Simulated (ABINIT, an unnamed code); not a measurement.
# CaS (Oldhamite): modes at Γ and the response to a field

Aim: the zone-centre modes of CaS (Oldhamite).

Calculated with ABINIT 10.8.3; DFT LDA, scalar-relativistic, plane waves, PseudoDojo norm-conserving pseudopotentials.

The database entry behind the starting cell differs from later determinations by our own check (0.1 to 0.3 % short, probably kX units), so it need not match the best structure at ambient conditions.

### 1. Starting point

Symmetry: Fm-3m, No. 225, cubic system. Conventional cell: a = 5.562 Å, b = 5.562 Å, c = 5.562 Å, α = 90.00°, β = 90.00°, γ = 90.00°. Nearest to Ca lie 6 S at 2.78 Å. S has 6 Ca at 2.78 Å nearest. Farther neighbours and most contacts between anions are not listed.

### 2. Relaxation

The harmonic expansion needs vanishing forces, and a free crystal bears no stress, so cell and atoms are brought to rest. Stress is more sensitive to the basis than forces are: the last 3 Ha under the cutoff are smoothed with ecutsm, and the cutoff is raised above that of the later runs.

The starting cell comes from a relaxation made beforehand in the unnamed code (LDA, PseudoDojo NC).

The input, relax.abi:

```
# relaxation
ionmov 2
optcell 2
dilatmx 1.08
ntime 40
tolmxf 1.0d-05
tolvrs 1.0d-14
prtwf 0
prtden 0
chksymtnons 0

# basis, mesh and filling
ecut 38.0
ecutsm 3.0
ngkpt 8 8 8
nshiftk 1
shiftk 0.0 0.0 0.0
istwfk *1
occopt 1
nband 8
nstep 100
diemac 9.0
prtebands 0
prtgsr 0
useylm 1

# cell and atoms
acell 3*1.0 Angstrom
rprim 
    0.0 2.781053671 2.781053671
    2.781053671 0.0 2.781053671
    2.781053671 2.781053671 0.0
ntypat 2
znucl 20 16
natom 2
typat 1 2
xred 
    0.0 0.0 0.0
    0.5 0.5 0.5
pp_dirpath "./pseudo"
pseudos "Ca.upf, S.upf"
```

Launch:

```
> OMP_NUM_THREADS=1 mpirun -n 2 abinit relax.abi > relax.log
```

Numbers of over 12 decimals in the logs are rounded to 6 here.

relax.abo, the main output file:

```text
[banners, grids, parts of the stress and lines that vanish by symmetry left out]
- input  file    -> relax.abi
- output file    -> relax.abo
- root for input  files -> relaxi
[...]
Symmetries : space group Fm -3 m (#225); Bravais cF (face-center cubic)
[...]
mpw =        4128          nfft =      110592          nkpt =          29
[...]
== DATASET  1 ==================================================================
[...]
cutoff_energies: {ecut:  38.0, pawecutdg:  -1.0, }
[...]
ETOT  1  -49.860493404392    -4.986E+01 7.932E-02 1.604E+02
 ETOT  2  -49.893203849765    -3.271E-02 1.989E-03 8.139E+01
 ETOT  3  -49.899938654950    -6.735E-03 1.204E-04 7.712E-01
 ETOT  4  -49.900052601812    -1.139E-04 2.417E-05 4.402E-03
 ETOT  5  -49.900054197579    -1.596E-06 9.126E-07 3.570E-03
[...]
ETOT 13  -49.900054521538    -1.279E-13 1.313E-14 1.008E-13
 ETOT 14  -49.900054521540    -1.855E-12 2.380E-15 1.106E-15
 At SCF step   14       vres2   =  1.11E-15 < tolvrs=  1.00E-14 =>converged.
[...]
sigma(1 1)=  4.55282626E-08  sigma(3 2)=  0.00000000E+00
  sigma(2 2)=  4.55282626E-08  sigma(3 1)=  0.00000000E+00
  sigma(3 3)=  4.55282626E-08  sigma(2 1)=  0.00000000E+00
[...]
convergence: {deltae: -1.855E-12, res2:  1.106E-15, residm:  2.380E-15, diffor: null, }
etotal    :  -4.99000545E+01
[...]
At Broyd/MD step   1, gradients are converged :
[...]
sigma(1 1)=  4.55282626E-08  sigma(3 2)=  0.00000000E+00
  sigma(2 2)=  4.55282626E-08  sigma(3 1)=  0.00000000E+00
  sigma(3 3)=  4.55282626E-08  sigma(2 1)=  0.00000000E+00
[...]
- sigma(1 1)=  1.33948773E-03  sigma(3 2)=  0.00000000E+00
- sigma(2 2)=  1.33948773E-03  sigma(3 1)=  0.00000000E+00
- sigma(3 3)=  1.33948773E-03  sigma(2 1)=  0.00000000E+00
[...]
fcart     -0.0000000000E+00 -0.0000000000E+00 -0.0000000000E+00
           strten      4.5528262623E-08  4.5528262623E-08  4.5528262623E-08
================================================================================

[key lines of the parts left out:]
pressure_GPa:  -1.3395E-03
Total energy (etotal) [Ha]= -4.99000545215395E+01
```

The job ended after 31 s (2 MPI ranks of Intel Xeon at 2.70GHz, shared host; 61 s of CPU time).

Little changed from the start: no atom moved by 0.005 Å and no cell edge by 0.1 %.

Numbers from this step:

```yaml
volume_per_atom: 21.51 Å³
pressure: -0.001339 GPa
```

### 3. Self-consistent run for the response

The response is built on these wavefunctions, so the potential is converged far more tightly than an energy would need. The mesh is shifted off Γ, since shifted meshes converge sums over the zone faster.

The input, gs.abi:

```
# ground state
tolvrs 1.0d-16
prtden 1
prtwf 1

# basis, mesh and filling
ecut 30.0
ngkpt 6 6 6
nshiftk 4
shiftk 
    0.5 0.5 0.5
    0.5 0.0 0.0
    0.0 0.5 0.0
    0.0 0.0 0.5
istwfk *1
occopt 1
nband 8
nstep 100
diemac 9.0
prtebands 0
prtgsr 0
useylm 1

# cell and atoms
acell 3*1.0 Angstrom
rprim 
    0.0 2.781053673 2.781053673
    2.781053673 0.0 2.781053673
    2.781053673 2.781053673 0.0
ntypat 2
znucl 20 16
natom 2
typat 1 2
xred 
    0.0 0.0 0.0
    0.5 0.5 0.5
pp_dirpath "./pseudo"
pseudos "Ca.upf, S.upf"
```

Launch:

```
> OMP_NUM_THREADS=1 mpirun -n 2 abinit gs.abi > gs.log
```

gs.abo, the main output file:

```text
[banners, grids, parts of the stress and lines that vanish by symmetry left out]
- input  file    -> gs.abi
- output file    -> gs.abo
- root for input  files -> gsi
[...]
Symmetries : space group Fm -3 m (#225); Bravais cF (face-center cubic)
[...]
mpw =        2291          nfft =       64000          nkpt =          28
[...]
== DATASET  1 ==================================================================
[...]
cutoff_energies: {ecut:  30.0, pawecutdg:  -1.0, }
[...]
ETOT  1  -49.865016632805    -4.987E+01 4.342E-02 9.246E+01
 ETOT  2  -49.893115119326    -2.810E-02 6.770E-04 4.701E+01
 ETOT  3  -49.899824394697    -6.709E-03 1.189E-04 4.278E-01
 ETOT  4  -49.899933988439    -1.096E-04 1.417E-05 2.463E-03
 ETOT  5  -49.899935329391    -1.341E-06 4.783E-07 2.198E-03
[...]
ETOT 14  -49.899935653661    -2.416E-13 1.218E-16 6.748E-15
 ETOT 15  -49.899935653661    -5.116E-13 2.399E-17 3.483E-17
 At SCF step   15       vres2   =  3.48E-17 < tolvrs=  1.00E-16 =>converged.
[...]
sigma(1 1)=  4.91325128E-06  sigma(3 2)=  0.00000000E+00
  sigma(2 2)=  4.91325128E-06  sigma(3 1)=  0.00000000E+00
  sigma(3 3)=  4.91325128E-06  sigma(2 1)=  0.00000000E+00
[...]
convergence: {deltae: -5.116E-13, res2:  3.483E-17, residm:  2.399E-17, diffor: null, }
etotal    :  -4.98999357E+01
[...]
sigma(1 1)=  4.91325128E-06  sigma(3 2)=  0.00000000E+00
  sigma(2 2)=  4.91325128E-06  sigma(3 1)=  0.00000000E+00
  sigma(3 3)=  4.91325128E-06  sigma(2 1)=  0.00000000E+00
[...]
- sigma(1 1)=  1.44552843E-01  sigma(3 2)=  0.00000000E+00
- sigma(2 2)=  1.44552843E-01  sigma(3 1)=  0.00000000E+00
- sigma(3 3)=  1.44552843E-01  sigma(2 1)=  0.00000000E+00
[...]
fcart     -0.0000000000E+00 -0.0000000000E+00 -0.0000000000E+00
           strten      4.9132512796E-06  4.9132512796E-06  4.9132512796E-06
================================================================================

[key lines of the parts left out:]
pressure_GPa:  -1.4455E-01
```

It took 16 s on 2 MPI ranks.

Read from the output:

* pressure: -0.1446 GPa

The cell stands at -0.14 GPa: the relaxation ran with a smoothed and higher cutoff and on another k mesh.

### 4. Empty bands

Empty bands on the ground state's density check that the gap assumed so far is there in this cell.

The input, gap.abi:

```
# empty bands on the ground state's density
iscf -2
getden_filepath "gso_DEN"
tolwfr 1.0d-12
nbdbuf 2
prtwf 0

# basis, mesh and filling
ecut 30.0
ngkpt 8 8 8
nshiftk 1
shiftk 0.0 0.0 0.0
istwfk *1
occopt 1
nband 12
nstep 100
diemac 9.0
prtebands 0
prtgsr 0
useylm 1

# cell and atoms
acell 3*1.0 Angstrom
rprim 
    0.0 2.781053673 2.781053673
    2.781053673 0.0 2.781053673
    2.781053673 2.781053673 0.0
ntypat 2
znucl 20 16
natom 2
typat 1 2
xred 
    0.0 0.0 0.0
    0.5 0.5 0.5
pp_dirpath "./pseudo"
pseudos "Ca.upf, S.upf"
```

Launch:

```
> OMP_NUM_THREADS=1 mpirun -n 2 abinit gap.abi > gap.log
```

gap.abo, the main output file:

```text
[banners, grids, parts of the stress and lines that vanish by symmetry left out]
- input  file    -> gap.abi
- output file    -> gap.abo
- root for input  files -> gapi
[...]
Symmetries : space group Fm -3 m (#225); Bravais cF (face-center cubic)
[...]
mpw =        2286          nfft =       64000          nkpt =          29
[...]
== DATASET  1 ==================================================================
[...]
cutoff_energies: {ecut:  30.0, pawecutdg:  -1.0, }
[...]
-outvars: echo values of variables after computation
            acell      1.8897261259E+00  1.8897261259E+00  1.8897261259E+00 Bohr
================================================================================
```

Wall time 24 s (2 MPI ranks).

Numbers from this step:

| Quantity | Value |
| --- | --- |
| gap on the k-mesh | 1.973 eV |

In this cell the gap on the mesh is 2.0 eV, indirect (smallest direct 2.8 eV), so fixed occupations hold.

### 5. Linear response at Γ

The derivative of the wavefunctions by k comes first, since the response to a field is built on it; then the field and the displacements that symmetry doesn't supply are solved at q = 0.

It reads the wavefunctions written in step 3.

The input, dfpt_gamma.abi:

```
ndtset 2

# common to the responses
getwfk_filepath "gso_WFK"
kptopt 2
nqpt 1
qpt 0.0 0.0 0.0
asr 0
chneut 0

# d/dk
rfelfd1 2
rfdir1 1 1 1
iscf1 -3
tolwfr1 1.0d-20

# displacements, field
rfphon2 1
rfatpol2 1 2
rfdir2 1 1 1
rfelfd2 3
getddk2 1
tolvrs2 1.0d-10
prtwf2 0

# basis, mesh and filling
ecut 30.0
ngkpt 6 6 6
nshiftk 4
shiftk 
    0.5 0.5 0.5
    0.5 0.0 0.0
    0.0 0.5 0.0
    0.0 0.0 0.5
istwfk *1
occopt 1
nband 8
nstep 100
diemac 9.0
prtebands 0
prtgsr 0
useylm 1

# cell and atoms
acell 3*1.0 Angstrom
rprim 
    0.0 2.781053673 2.781053673
    2.781053673 0.0 2.781053673
    2.781053673 2.781053673 0.0
ntypat 2
znucl 20 16
natom 2
typat 1 2
xred 
    0.0 0.0 0.0
    0.5 0.5 0.5
pp_dirpath "./pseudo"
pseudos "Ca.upf, S.upf"
```

Launch:

```
> OMP_NUM_THREADS=1 mpirun -n 2 abinit dfpt_gamma.abi > dfpt_gamma.log
```

dfpt_gamma.abo, the main output file:

```text
[banners, grids, parts of the stress and lines that vanish by symmetry left out]
- input  file    -> dfpt_gamma.abi
- output file    -> dfpt_gamma.abo
- root for input  files -> dfpt_gammai
[...]
DATASET    1 : space group Fm -3 m (#225); Bravais cF (face-center cubic)
[...]
nfft =       64000          nkpt =         432
[...]
DATASET    2 : space group Fm -3 m (#225); Bravais cF (face-center cubic)
[...]
nfft =       64000          nkpt =         432
[...]
== DATASET  1 ==================================================================
[...]
cutoff_energies: {ecut:  30.0, pawecutdg:  -1.0, }
[...]
- 16.00000   6.00000  180309                  znucl, zion, pspdat
[...]
Perturbation : derivative vs k along direction   1
[...]
-ETOT  1  -15.149964605121     -1.515E+01 2.392E-01 0.000E+00
 ETOT  2  -15.346957121480     -1.970E-01 2.538E-02 0.000E+00
 ETOT  3  -15.354752641381     -7.796E-03 1.754E-03 0.000E+00
 ETOT  4  -15.355183717024     -4.311E-04 1.290E-04 0.000E+00
 ETOT  5  -15.355210784132     -2.707E-05 1.375E-05 0.000E+00
[...]
At SCF step   21   max residual=  1.00E-20 < tolwfr=  1.00E-20 =>converged.
[...]
Perturbation : derivative vs k along direction   2
[...]
-ETOT  1  -15.149964604864     -1.515E+01 2.392E-01 0.000E+00
[...]
At SCF step   21   max residual=  1.00E-20 < tolwfr=  1.00E-20 =>converged.
[...]
Perturbation : derivative vs k along direction   3
[...]
-ETOT  1  -15.149964604606     -1.515E+01 2.392E-01 0.000E+00
[...]
At SCF step   21   max residual=  1.00E-20 < tolwfr=  1.00E-20 =>converged.
[...]
1        1       1.4896136638    0.0000000000
     1        2       0.7448068319   -0.0000000000
     1        3       0.7448068319    0.0000000000
     2        1       0.7448068319   -0.0000000000
     2        2       1.4896136638    0.0000000000
     2        3       0.7448068319    0.0000000000
     3        1       0.7448068319    0.0000000000
     3        2       0.7448068319    0.0000000000
     3        3       1.4896136638    0.0000000000
[...]
== DATASET  2 ==================================================================
[...]
cutoff_energies: {ecut:  30.0, pawecutdg:  -1.0, }
[...]
Perturbation : displacement of atom   1   along direction   1
[...]
-ETOT  1   5.976500     -2.455E+03 1.079E+01 7.293E+02
[...]
At SCF step   13       vres2   =  6.60E-12 < tolvrs=  1.00E-10 =>converged.
[...]
Perturbation : displacement of atom   2   along direction   1
[...]
-ETOT  1   3.483255     -3.884E+02 1.465E+00 2.449E+03
[...]
At SCF step   12       vres2   =  2.87E-12 < tolvrs=  1.00E-10 =>converged.
[...]
Perturbation : homogeneous electric field along direction   1
[...]
-ETOT  1  -91.181584018605     -9.118E+01 1.422E+01 4.018E+04
[...]
ETOT  4  -108.96592486501     -6.184E-02 1.369E-02 7.963E-01
 ETOT  5  -108.96939654217     -3.472E-03 1.710E-03 5.238E-01
```

The job ended after 16 min (2 MPI ranks).

The run ended with an error.

(Continued in part 2 of 2.)

[Host names and launcher messages were left out of these logs when they were recorded.]

[Logs are printed without paths, hosts, clocks, repeated set-up lines and the standing remarks that a program may print on its own settings, such as how far it seeks lower states.]

[Hosts, paths, dates, database ids (printed as entryN), source tags and the programs' standing remarks are cut or masked in the printed files.]
